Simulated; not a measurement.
# From LDA to G0W0: SnS2 (I-42d), part 2 of 2

Wanted: the gap of SnS2 (I-42d) with a many-body correction, and the time that it takes.

LDA, then G0W0 on it, plane waves, PAW. Known limits of the many-body steps: finite bands, screening cutoff and k mesh; no spin-orbit coupling in G0W0.

So far. Step 2 (The LDA band structure): Over mesh and path the gap is 1.713 eV, direct, at k = Γ.

In doubt: masses and optical values from hybrid runs of this build are listed as unsure (in some of the runs), which bears on the screening that GW takes from such a start.

### 3. One-shot GW

G0W0 replaces the xc potential by a self-energy built once from the orbitals of the start. Levels are corrected in the window of bands that the input names, at points of the mesh.

This step: G0W0 on LDA, plane waves, PAW; PAW set soft_1.

Input file input.yaml:

```yaml
crystal:
  lattice:
    - [-2.9632485248, 2.9632485248, 4.9111193577]
    - [2.9632485248, -2.9632485248, 4.9111193577]
    - [2.9632485248, 2.9632485248, -4.9111193577]
  atoms:
    - { symbol: Sn, position: [0.75, 0.25, 0.5] }
    - { symbol: Sn, position: [0.0, 0.0, 0.0] }
    - { symbol: S, position: [0.875, 0.880262, 0.505262] }
    - { symbol: S, position: [0.119738, 0.625, 0.994738] }
    - { symbol: S, position: [0.375, 0.369738, 0.494738] }
    - { symbol: S, position: [0.630262, 0.125, 0.005262] }
kpoints:
  mp_grid: { grid: [4, 4, 4] }
hamiltonian:
  xc: lda
  pseudopotentials: { kind: paw, paw: { folder: soft_1 }, xc_functional: pbe }
scf:
  occupations: { method: fixed }
gw:
  n_empty_bands: 1025
  ecut_chi: 190.0
  qp_bands: [v2, c2]
  qp_kpoints: band_edges
  screening: { model: contour_deformation }
```

Command:

```sh
> dft run input.yaml --threads 2 --pin off --max-ram 73728MiB --backend cuda --events-out ev --progress --plain --runs-dir out --devices 1 --max-vram 13GiB
```

Numbers of over 12 decimals in the logs are rounded to 6 here.

The log of the run:

```text
GPUs: using 1 of 1 available (devices: 1).
[...]
GPU FFT provider: cuFFT
GPU libraries: cuBLAS 13.8.2, cuFFT 12.4.0, cuSOLVER 12.3.4
Crystal: 6 atoms, lattice volume = 172.495 Å³
Basis set: ecut = 420 eV, 3365 PW (Γ)
Bands: 32, of which v1, the nominal top of the filled ones, is band 26 counted from 1 (25 counted from 0)
Symmetry: 8 space group operations
[...]
k-points: 13 of 64 (time reversal used)
[...]
GPU buffer pool allocated for 91125 grid points (all kernels)
[...]
SCF iter   1: F=—  HF=-15239.300609 eV  |F-HF|=—  |Δ(HF+E_count)|=         —  Δρ=2.85e-2  dr2=1.44e0  ethr=3.10e-3  ⟨swp⟩=5.0  Hψ=1775  notcnv=0  defer=23
[...]
SCF iter   8: F=-15238.806307 eV  HF=-15238.806307 eV  |F-HF|=1.62e-8  |Δ(HF+E_count)|=   1.11e-7  Δρ=4.93e-6  dr2=4.93e-8  ethr=1.92e-10  ⟨swp⟩=11.2  Hψ=2199  notcnv=0
SCF 1 converged in 8 iterations: F = -15238.806307 eV  dr2 = 4.93e-8
[...]
NSCF: frozen V_eff on 13 k-points, pencils in batches of 32, up to order 128
the band table was solved once the SCF had ended and its energy, with any forces and stress, was formed, with the checks that follow a solve (1904 applications of the Hamiltonian). They found nothing against the state; the energy, forces and stress were not computed again (output.eigenvalues in the input reference)
[...]
NSCF: frozen V_eff on 13 k-points
G₀W₀ screening: q 1/13
[... further progress lines ...]
[...]
SCF converged after 8 iterations
Free energy (F): -15238.806307 eV
[...]
Internal energy: -15238.806307 eV  (E = F + TS)
E sigma→0 (E₀):  -15238.806307 eV
Fermi energy:    3.550109 eV
[...]
--- Band table (eV; the first three rows and the last of 13) ---
  k-point 0: bands = [... 22 lower, 2.1501, 3.2847, 3.2847, 3.5501, 5.2632, 6.4729, 6.7026, 8.6523, ... 2 higher]
  k-point 1: bands = [... 22 lower, 2.5171, 2.9135, 3.1152, 3.2363, 5.9912, 6.4665, 7.4413, 8.2277, ... 2 higher]
  k-point 2: bands = [... 22 lower, 2.9124, 2.9124, 3.3698, 3.3698, 5.9165, 5.9165, 7.9534, 7.9534, ... 2 higher]
  k-point 12: bands = [... 22 lower, 2.0807, 2.0807, 3.1747, 3.1747, 6.0712, 6.0712, 6.8146, 6.8146, ... 2 higher]
--- G₀W₀: contour deformation, 7 samples at zero and on the imaginary axis and 2 off it, 64 q-points, 1025 empty bands' worth ---
  eigenvalues of the whole cell's RPA ε∞ on this k-mesh (on a slab, of 1 + 4πα/V) = 5.3620, 5.3620, 5.8381; static W/v taken at q = 0 is 0.181368
  bands read: the sum over 1051 bands ends inside a degenerate multiplet in 5 slots, whose members it reads at an even weight; the widest, k=2: bands 1051 to 1052 (counted from 1) at 1/2 each
  gw.qp_kpoints: band_edges: 13 of 13 stored k-points solved, in 1 pass; an edge of the gap read off the rows below is read off those points alone
    ik  band        ε_KS         Σx   Σc(E_QP)       V_xc       Z   E_QP_lin       E_QP  E_QP is
     0    25      3.2847   -18.1070     1.9251   -15.4136  0.7266     2.5019     2.5164  root
     0    26      3.5501   -18.3337     1.9301   -15.6308  0.7289     2.7633     2.7773  root
     0    27      5.2632   -10.2522    -3.6128   -14.3330  0.7670     5.7341     5.7312  root
     0    28      6.4729    -9.7380    -4.1272   -14.4477  0.7564     7.0622     7.0553  root
     1    25      3.1152   -17.6658     2.1672   -14.7138  0.7213     2.3129     2.3304  root
     1    26      3.2363   -17.9157     2.1232   -14.9941  0.7225     2.4207     2.4379  root
     1    27      5.9912   -11.3704    -3.9127   -15.8047  0.7518     6.5175     6.5128  root
     1    28      6.4665   -10.2317    -4.1504   -14.9651  0.7556     7.0562     7.0493  root
     2    25      3.3698   -18.0534     2.2368   -14.9957  0.7219     2.5306     2.5488  root
     2    26      3.3698   -18.0534     2.2368   -14.9957  0.7219     2.5306     2.5488  root
     2    27      5.9165   -10.5517    -3.9238   -15.0280  0.7610     6.4742     6.4691  root
     2    28      5.9165   -10.5517    -3.9238   -15.0280  0.7610     6.4742     6.4691  root
     3    25      3.1833   -17.8925     2.0920   -15.0133  0.7234     2.3796     2.3961  root
     3    26      3.4101   -18.0888     2.0179   -15.2874  0.7258     2.6113     2.6267  root
     3    27      5.8782   -11.2513    -3.8327   -15.5867  0.7546     6.3850     6.3809  root
     3    28      6.5368   -10.3758    -4.1988   -15.1682  0.7528     7.1378     7.1304  root
     4    25      3.1329   -17.8224     2.2433   -14.7726  0.7198     2.3078     2.3264  root
     4    26      3.3538   -17.9397     2.2314   -14.8903  0.7215     2.5174     2.5357  root
     4    27      6.0390   -11.0608    -3.9801   -15.5933  0.7549     6.5968     6.5915  root
     4    28      6.2708   -10.7591    -4.1267   -15.4710  0.7560     6.8625     6.8560  root
     5    25      3.0815   -17.8408     2.3465   -14.6729  0.7171     2.2400     2.2601  root
     5    26      3.3258   -17.8103     2.2450   -14.7483  0.7208     2.4903     2.5089  root
     5    27      6.2389   -11.3999    -4.1516   -16.1296  0.7484     6.8236     6.8170  root
     5    28      6.4792   -10.7093    -4.2716   -15.5908  0.7540     7.0968     7.0890  root
     6    25      3.2075   -17.8886     2.2309   -14.8457  0.7202     2.3770     2.3954  root
     6    26      3.4061   -18.0943     2.1108   -15.1838  0.7243     2.5899     2.6064  root
     6    27      5.9257   -10.8417    -3.9515   -15.3433  0.7579     6.4810     6.4758  root
     6    28      6.3006   -10.3817    -4.1029   -15.0643  0.7586     6.8867     6.8804  root
     7    25      3.1407   -17.6529     2.2891   -14.5559  0.7186     2.3137     2.3329  root
     7    26      3.1407   -17.6529     2.2891   -14.5559  0.7186     2.3137     2.3329  root
     7    27      6.0110   -11.0152    -3.8890   -15.4370  0.7568     6.5486     6.5438  root
     7    28      6.0110   -11.0152    -3.8890   -15.4370  0.7568     6.5486     6.5438  root
     8    25      3.1511   -17.7663     2.1735   -14.7946  0.7212     2.3352     2.3529  root
     8    26      3.1511   -17.7663     2.1735   -14.7946  0.7212     2.3352     2.3529  root
     8    27      5.9147   -11.5664    -3.7687   -15.8290  0.7545     6.4125     6.4086  root
     8    28      6.3439   -10.0582    -4.1125   -14.7623  0.7578     6.9424     6.9356  root
     9    25      3.0690   -17.7348     2.3817   -14.5293  0.7163     2.2247     2.2452  root
     9    26      3.3726   -18.0072     2.2073   -14.9857  0.7219     2.5406     2.5585  root
     9    27      6.1199   -11.0786    -4.0504   -15.7015  0.7552     6.6984     6.6924  root
     9    28      6.2834   -10.4528    -4.1501   -15.1993  0.7588     6.8867     6.8799  root
    10    25      3.0444   -17.8372     2.1653   -14.8799  0.7206     2.2347     2.2524  root
    10    26      3.4385   -17.9934     2.2039   -14.9706  0.7223     2.6017     2.6195  root
    10    27      6.1530   -11.1833    -4.0866   -15.8382  0.7518     6.7275     6.7214  root
    10    28      6.5594   -10.8533    -4.3240   -15.7987  0.7503     7.1892     7.1808  root
    11    25      3.2302   -17.8150     2.3187   -14.6748  0.7190     2.3891     2.4087  root
    11    26      3.2302   -17.8150     2.3187   -14.6748  0.7190     2.3891     2.4087  root
    11    27      6.1733   -10.9338    -4.0661   -15.5754  0.7563     6.7548     6.7487  root
    11    28      6.1733   -10.9338    -4.0661   -15.5754  0.7563     6.7548     6.7487  root
    12    25      3.1747   -17.8362     2.4190   -14.5807  0.7163     2.3174     2.3382  root
    12    26      3.1747   -17.8362     2.4190   -14.5807  0.7163     2.3174     2.3382  root
    12    27      6.0712   -10.4315    -4.0622   -15.0910  0.7619     6.6749     6.6685  root
    12    28      6.0712   -10.4315    -4.0622   -15.0910  0.7619     6.6749     6.6685  root
```

Wall time 3.4 min (1 × NVIDIA H100 80GB HBM3 (shared by 6 runs) with 2 threads of AMD EPYC 7R13 (Zen 3), shared host); peak memory 4.2 GiB; 4.8 min of CPU time.

Numbers from this step:

- bands summed: 1051
- RPA ε∞ on this mesh (eigenvalues): 5.362, 5.362, 5.838
- plane waves in the screening matrix: 1023
- q-points in the mesh: 64
- G0W0 gap over the corrected points: 2.954 eV
- k of the valence top: 0, 0, 0
- k of the conduction bottom: 0, 0, 0
- starting gap on the mesh: 1.713 eV
- Z at the valence top: 0.7289
- Z at the conduction bottom: 0.7670
- least direct G0W0 gap over the corrected points: 2.954 eV

Over all 13 irreducible mesh points the G0W0 gap is 2.954 eV, direct, at k = Γ. The LDA gap of this run on the mesh is 1.713 eV. The two states that bound the G0W0 gap lie that far apart at the start, so the correction of the gap is 2.954 − 1.713 = +1.241 eV. The start of this run differs from the step before in mesh (6×6×6 and 4×4×4).

Labels follow the order of the start: v1 is the top filled band, c1 the lowest empty one; levels that stay degenerate share a row, the window can cut a multiplet, doubted levels are not marked in this list, bands outside the window were not corrected, and the list may be a part of the corrected levels. The levels before and after the correction (eV, zero at the valence-band top of each column):

```csv
,conduction bottom,valence top
Kohn-Sham,1.71,0.00
G0W0,2.95,0.00
```

```csv
,level,occupation,energy (eV)
Kohn-Sham,Γ v2,2,-0.265
Kohn-Sham,Γ v1,2,0.000
Kohn-Sham,Γ c1,0,1.713
Kohn-Sham,Γ c2,0,2.923
G0W0,Γ v2,2,-0.261
G0W0,Γ v1,2,0.000
G0W0,Γ c1,0,2.954
G0W0,Γ c2,0,4.278
```

The parts of the quasiparticle energy for the two states that bound the G0W0 gap, in eV on the run's own scale (QP = start + Σx + Σc − Vxc, with Σc at the quasiparticle energy):

```csv
edge,k,band,start,Σx,Σc,Vxc,Z,QP
valence top,Γ,26,3.550,−18.334,1.930,−15.631,0.729,2.777
conduction bottom,Γ,27,5.263,−10.252,−3.613,−14.333,0.767,5.731
```

### 4. Spin-orbit coupling

This run has two-component orbitals with spin-orbit coupling.

This step: DFT, LDA with spin-orbit coupling, plane waves, PAW; PAW set soft_1.

Input file input.yaml:

```yaml
crystal:
  lattice:
    - [-2.9632485248, 2.9632485248, 4.9111193577]
    - [2.9632485248, -2.9632485248, 4.9111193577]
    - [2.9632485248, 2.9632485248, -4.9111193577]
  atoms:
    - { symbol: Sn, position: [0.75, 0.25, 0.5] }
    - { symbol: Sn, position: [0.0, 0.0, 0.0] }
    - { symbol: S, position: [0.875, 0.880262, 0.505262] }
    - { symbol: S, position: [0.119738, 0.625, 0.994738] }
    - { symbol: S, position: [0.375, 0.369738, 0.494738] }
    - { symbol: S, position: [0.630262, 0.125, 0.005262] }
kpoints:
  mp_grid: { grid: [6, 6, 6] }
  band_path:
    path:
      - [0.0, 0.0, 0.0]
      - [0.0, 0.0, 0.5]
      - [0.25, 0.25, 0.25]
      - [0.0, 0.5, 0.0]
      - [0.5, 0.5, -0.5]
      - [0.34101546, 0.65898454, -0.34101546]
      - [-0.34101546, 0.34101546, 0.34101546]
      - [-0.18203093, 0.18203093, 0.5]
    npoints: 1
hamiltonian:
  xc: lda
  pseudopotentials: { kind: paw_fr, paw: { folder: soft_1 }, xc_functional: pbe }
scf:
  occupations: { method: fixed }
  n_extra_bands: 12
magnetization:
  noncollinear: true
  spin_orbit: true
output:
  eigenvalues: true
```

The log of the run:

```text
[...]
GPUs: using 1 of 1 available (devices: 1).
[...]
non-collinear run that drives no moment, with spin-orbit: no starting moment large enough to seed its density (crystal.atoms[].spin), no starting occupations that ask for one, no magnetisation constraint and no magnetic field, so the semilocal B_xc is pinned to zero
[...]
GPU FFT provider: cuFFT
GPU libraries: cuBLAS 13.8.2, cuFFT 12.4.0, cuSOLVER 12.3.4
Crystal: 6 atoms, lattice volume = 172.495 Å³
Basis set: ecut = 420 eV, 3365 PW (Γ)
Bands: 64, of which v1, the nominal top of the filled ones, is band 52 counted from 1 (51 counted from 0)
Symmetry: 8 space group operations + 8 with time reversal
[...]
k-points: 30 of 216 (time reversal used)
Projection manifold: j_resolved (fully-relativistic pseudo-atomic orbitals)
[...]
GPU buffer pool allocated for 91125 grid points (all kernels)
[...]
SCF iter   1: F=—  HF=-15243.425269 eV  |F-HF|=—  |Δ(HF+E_count)|=         —  Δρ=2.85e-2  dr2=1.45e0  dr2_m=0.00e0 (ungated)  ethr=3.10e-3  |M|=0.00e0 ∫|m|=0.00e0 μB  |m|>n=0.0e0 m-floor=0.0e0 τ_xc=0.0e0  β_m=0.30  ⟨swp⟩=5.4  Hψ=8820  notcnv=0  defer=238
[...]
spin=Noncollinear: Resta preconditioning applied to the charge; magnetization (m_x, m_y, m_z) channels mix plain (no charge-response kernel on spin).
SCF iter   2: F=—  HF=-15243.157684 eV  |F-HF|=—  |Δ(HF+E_count)|=   2.68e-1  Δρ=2.03e-2  dr2=7.15e-1  dr2_m=0.00e0 (ungated)  ethr=2.78e-3  |M|=0.00e0 ∫|m|=0.00e0 μB  |m|>n=0.0e0 m-floor=0.0e0 τ_xc=0.0e0  β_m=0.65  ⟨swp⟩=1.0  Hψ=2220  notcnv=0  defer=224
[...]
SCF iter   8: F=-15242.931062 eV  HF=-15242.931062 eV  |F-HF|=1.11e-8  |Δ(HF+E_count)|=   2.64e-7  Δρ=5.57e-6  dr2=5.65e-8  dr2_m=0.00e0 (ungated)  ethr=1.92e-10  |M|=0.00e0 ∫|m|=0.00e0 μB  |m|>n=0.0e0 m-floor=0.0e0 τ_xc=0.0e0  ⟨swp⟩=15.4  Hψ=10974  notcnv=0
SCF 1 converged in 8 iterations: F = -15242.931062 eV  dr2 = 5.65e-8
[...]
SCF converged after 8 iterations
Magnetization: |M| = 0.0000 μB,  M = (+0.0000, +0.0000, +0.0000) μB
Absolute magnetization: 0.0000 μB (∫|m|)
  site 0: m = (+0.0000, +0.0000, +0.0000) μB, |m| = 0.0000 μB  (R = 0.99 Å)
  site 1: m = (+0.0000, +0.0000, +0.0000) μB, |m| = 0.0000 μB  (R = 0.99 Å)
  site 2: m = (+0.0000, +0.0000, +0.0000) μB, |m| = 0.0000 μB  (R = 0.99 Å)
  site 3: m = (+0.0000, +0.0000, +0.0000) μB, |m| = 0.0000 μB  (R = 0.99 Å)
  site 4: m = (+0.0000, +0.0000, +0.0000) μB, |m| = 0.0000 μB  (R = 0.99 Å)
  site 5: m = (+0.0000, +0.0000, +0.0000) μB, |m| = 0.0000 μB  (R = 0.99 Å)
Free energy (F): -15242.931062 eV
[...]
Internal energy: -15242.931062 eV  (E = F + TS)
E sigma→0 (E₀):  -15242.931062 eV
Fermi energy:    3.551801 eV
[...]
--- Band table (eV; the first three rows and the last of 30) ---
  k-point 0: bands = [... 48 lower, 3.3064, 3.3064, 3.5518, 3.5518, 5.2638, 5.2638, 6.4745, 6.4745, ... 8 higher]
  k-point 1: bands = [... 48 lower, 3.2380, 3.2452, 3.3246, 3.3469, 5.7533, 5.7555, 6.5073, 6.5243, ... 8 higher]
  k-point 2: bands = [... 48 lower, 3.1201, 3.1258, 3.2718, 3.2755, 6.0257, 6.0523, 6.2986, 6.3192, ... 8 higher]
  k-point 29: bands = [... 48 lower, 3.1722, 3.1722, 3.1722, 3.1722, 6.0739, 6.0739, 6.0739, 6.0739, ... 8 higher]
```

It took 8 s on 1 × NVIDIA H100 80GB HBM3 (shared by 6 runs) with 2 threads; peak memory 0.94 GiB; 10 s of CPU time.

This step gave:

- gap: 1.712 eV
- valence top at: Γ
- conduction bottom at: Γ
- least direct gap: 1.712 eV

Over mesh and listed points the gap is 1.712 eV, direct, at k = Γ. LDA+SOC against LDA: 1.712 − 1.713 = −0.001 eV, with the same mesh, set of files (read in its fully relativistic form for the spin-orbit run) and cutoff, and both edges at the same k points. The spin-orbit run sees mesh and listed points alone, so its gap is an upper bound: the coupling can move an edge off these points, the more so as this crystal has no centre of inversion, and the change over the zone, its sign included where it is small, is not known.

### 5. Side by side

Each gap is the least one over the points named; times are wall times on shared hosts, not benchmarks. A G0W0 time includes the run's own self-consistent start. Runs with listed points see these and the mesh alone, so an edge that moves elsewhere is missed. Rows marked * are further runs, not shown as steps, whose inputs differ from the G0W0 step on the same start in the columns given; solver thresholds can differ too.

```csv
level,mesh,"files, cutoff","bands summed, screening",points,gap (eV),valence top,conduction bottom,least direct gap (eV),time
LDA,6×6×6,"soft_1 PAW, 420 eV",-,mesh and path,1.713,Γ,Γ,1.713,12 s
LDA+SOC,6×6×6,"soft_1 PAW, 420 eV",-,mesh and listed points,1.712,Γ,Γ,1.712,8 s
G0W0@LDA*,4×4×4,"soft_1 PAW, 420 eV","194, 57 eV",all 13 irreducible mesh points,2.899,Γ,Γ,2.899,20 s
G0W0@LDA*,4×4×4,"soft_1 PAW, 420 eV","502, 114 eV",all 13 irreducible mesh points,2.947,Γ,Γ,2.947,50 s
G0W0@LDA,4×4×4,"soft_1 PAW, 420 eV","1051, 190 eV",all 13 irreducible mesh points,2.954,Γ,Γ,2.954,3.4 min
G0W0@LDA*,4×4×4,"soft_1 PAW, 420 eV","502, 114 eV, plasmon pole",all 13 irreducible mesh points,2.994,Γ,Γ,2.994,60 s
```

### 6. Results

* LDA gap over mesh and path: 1.713 eV, direct, at k = Γ
* G0W0@LDA gap over all 13 irreducible mesh points: 2.954 eV, direct, at k = Γ
* LDA+SOC gap over mesh and listed points: 1.712 eV
* estimated limit in bands and cutoff, on this mesh: 2.960 eV
* GW settings: 4×4×4 mesh, 1025 empty bands, screening to 190 eV, PAW set soft_1 files
* known limits: finite bands, screening cutoff and k mesh; no spin-orbit coupling in G0W0

In words: Over all 13 irreducible mesh points the G0W0 gap is 2.954 eV, direct, at k = Γ. The LDA gap of this run on the mesh is 1.713 eV. The two states that bound the G0W0 gap lie that far apart at the start, so the correction of the gap is 2.954 − 1.713 = +1.241 eV. The valence state moves by 2.777 − 3.550 = −0.773 eV and the conduction state by 5.731 − 5.263 = +0.468 eV, on the run's own scale; with 194 bands the edge states move by −0.240 and +0.946 eV, so the split between the edges depends on the bands and cutoff. Both edges that LDA shows over mesh and path lie at k points where levels were corrected. Levels at other points were not corrected, so a lower G0W0 gap elsewhere in the zone is not ruled out. From 194 bands and 57 eV to 1051 bands and 190 eV the gap moves by 2.954 − 2.899 = +0.055 eV (rung by rung 2.899, 2.947, 2.954 eV); bands and screening cutoff rise together, so their parts are not told apart. A line in one over the bands through the two highest rungs gives 2.954 + (2.954 − 2.947) × 502 / (1051 − 502) = 2.960 eV, and through the pair below 2.947 + (2.947 − 2.899) × 194 / (502 − 194) = 2.977 eV. The two agree within 0.03 eV and the same two states bound the gap in each rung, so 2.960 eV is taken as an estimate of the limit on this mesh. With the plasmon pole model in place of the contour deformation model and all else as in the G0W0@LDA row with 502 bands, the gap differs by 2.994 − 2.947 = +0.047 eV. G0W0 on other starts in this series, not shown as steps and not all at these settings: 3.615 eV on HSE06 (4×4×4, soft_1 PAW, 502 bands, 114 eV) and 3.826 eV on PBE0 (4×4×4, soft_1 PAW, 502 bands, 114 eV). LDA+SOC against LDA: 1.712 − 1.713 = −0.001 eV, with the same mesh, set of files (read in its fully relativistic form for the spin-orbit run) and cutoff, and both edges at the same k points. The spin-orbit run sees mesh and listed points alone, so its gap is an upper bound: the coupling can move an edge off these points, the more so as this crystal has no centre of inversion, and the change over the zone, its sign included where it is small, is not known. What spin-orbit coupling does to the G0W0 levels was not computed, so no sum with the G0W0 gap is formed. The G0W0 runs are scalar-relativistic. No pair of G0W0 runs that differ in the mesh alone is shown (4×4×4 is a supercell whose nearest images lie 24 Å apart), so the error from the mesh is not known here. G0W0@LDA runs of this series with other atomic data on the same mesh, not shown as steps, give 2.941 eV (hard PAW, 640 eV, 510 bands, screening to 114 eV; the table's row with the same empty bands and screening cutoff has 2.947 eV); where bands and cutoffs differ too, the part of the files is not isolated.

[Paths, hosts, dates, memory and timing lines, banners, echoed tables and standing remarks are left out of the program output.]

[Logs are printed without paths, hosts, clocks, repeated set-up lines and the standing remarks that a program may print on its own settings, such as how far it seeks lower states.]

[Runs of the session that timed out or met a known fault of the program may be left out.]

[Cells called generated may have been cut or substituted from an entry of the Crystallography Open Database or the Materials Project.]

[Hosts, paths, dates, database ids (printed as entryN), source tags and the programs' standing remarks are cut or masked in the printed files.]

[Where an RPA ε∞ is given, it is that of the G0W0 mesh and is not shown converged in it. Names of k-points follow the symmetry that the program found, which can be lower than the space group named. Band edges on a path are those of the sampled points; other points can move an edge, and change direct to indirect where valleys lie close.]

[Hybrid gaps are those of their k-mesh and are not shown converged in it.]
